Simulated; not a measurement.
**GeSe (Pnma): band gap by G0W0 on HSE06**

Symmetry: Pnma, No. 62, orthorhombic system. Conventional cell: a = 10.790 Å, b = 3.820 Å, c = 4.380 Å, α = 90.00°, β = 90.00°, γ = 90.00°. Ge has 3 Se at 2.54 to 2.58 Å nearest. Nearest to Se lie 3 Ge at 2.54 to 2.58 Å. Farther neighbours and most contacts between anions are not listed.

```xyz
8
Lattice="10.7900 0.0000 0.0000 0.0000 3.8200 0.0000 0.0000 0.0000 4.3800" Properties=species:S:1:pos:R:3 pbc="T T T"
Ge    1.3056    2.8650    3.9157
Ge    6.7006    2.8650    2.6543
Ge    4.0894    0.9550    1.7257
Ge    9.4844    0.9550    0.4643
Se    9.1931    2.8650    2.1769
Se    3.7981    2.8650    0.0131
Se    6.9919    0.9550    4.3669
Se    1.5969    0.9550    2.2031
```

- method: G0W0 on HSE06, plane waves, PAW (and 1 further level or step)
- program: unnamed code
- settings of one run: cutoff 420 eV, 2×4×4 k-mesh, default PAW, empty bands 1073, screening cutoff 190 eV, screening contour deformation, QP bands (v2, c2)
- cost: 2 runs, 8.5 min in all on 1 × NVIDIA H100 80GB HBM3 (shared by 6 runs) with 3 threads of AMD EPYC 7R13 (Zen 3), shared host (the runs of this entry)
- notes: The database entry behind the starting cell differs from later determinations by our own check (about 0.3 % short). In doubt: masses and optical values from hybrid runs of this build are listed as unsure (in some of the runs), which bears on the screening that GW takes from such a start. The cell and positions come from the Crystallography Open Database and are kept as given unless a step says otherwise. Limits: no spin-orbit coupling.
- HSE06 gap over mesh and listed points: 1.128 eV, from k = (0.000, 0.000, 0.333) to k = Γ
- G0W0@HSE06 gap over 10 of 18 irreducible mesh points: 1.368 eV, direct, at k = Γ
- GW settings: 2×4×4 mesh, 1073 empty bands, screening to 190 eV
- known limits: finite bands, screening cutoff and k mesh; no spin-orbit coupling in G0W0

Over 10 of 18 irreducible mesh points the G0W0 gap is 1.368 eV, direct, at k = Γ. The HSE06 gap of this run on the mesh is 1.244 eV. The two states that bound the G0W0 gap lie that far apart at the start, so the correction of the gap is 1.368 − 1.244 = +0.124 eV. The valence state moves by 8.147 − 8.459 = −0.312 eV and the conduction state by 9.514 − 9.703 = −0.189 eV, on the run's own scale; how far single levels stand from their limit in bands is not shown.

[Paths, hosts, dates, memory and timing lines, banners, echoed tables and standing remarks are left out of the program output.]

[Logs are printed without paths, hosts, clocks, repeated set-up lines and the standing remarks that a program may print on its own settings, such as how far it seeks lower states.]

[Runs of the session that timed out or met a known fault of the program may be left out.]

[Cells called generated may have been cut or substituted from an entry of the Crystallography Open Database or the Materials Project.]

[Hosts, paths, dates, database ids (printed as entryN), source tags and the programs' standing remarks are cut or masked in the printed files.]
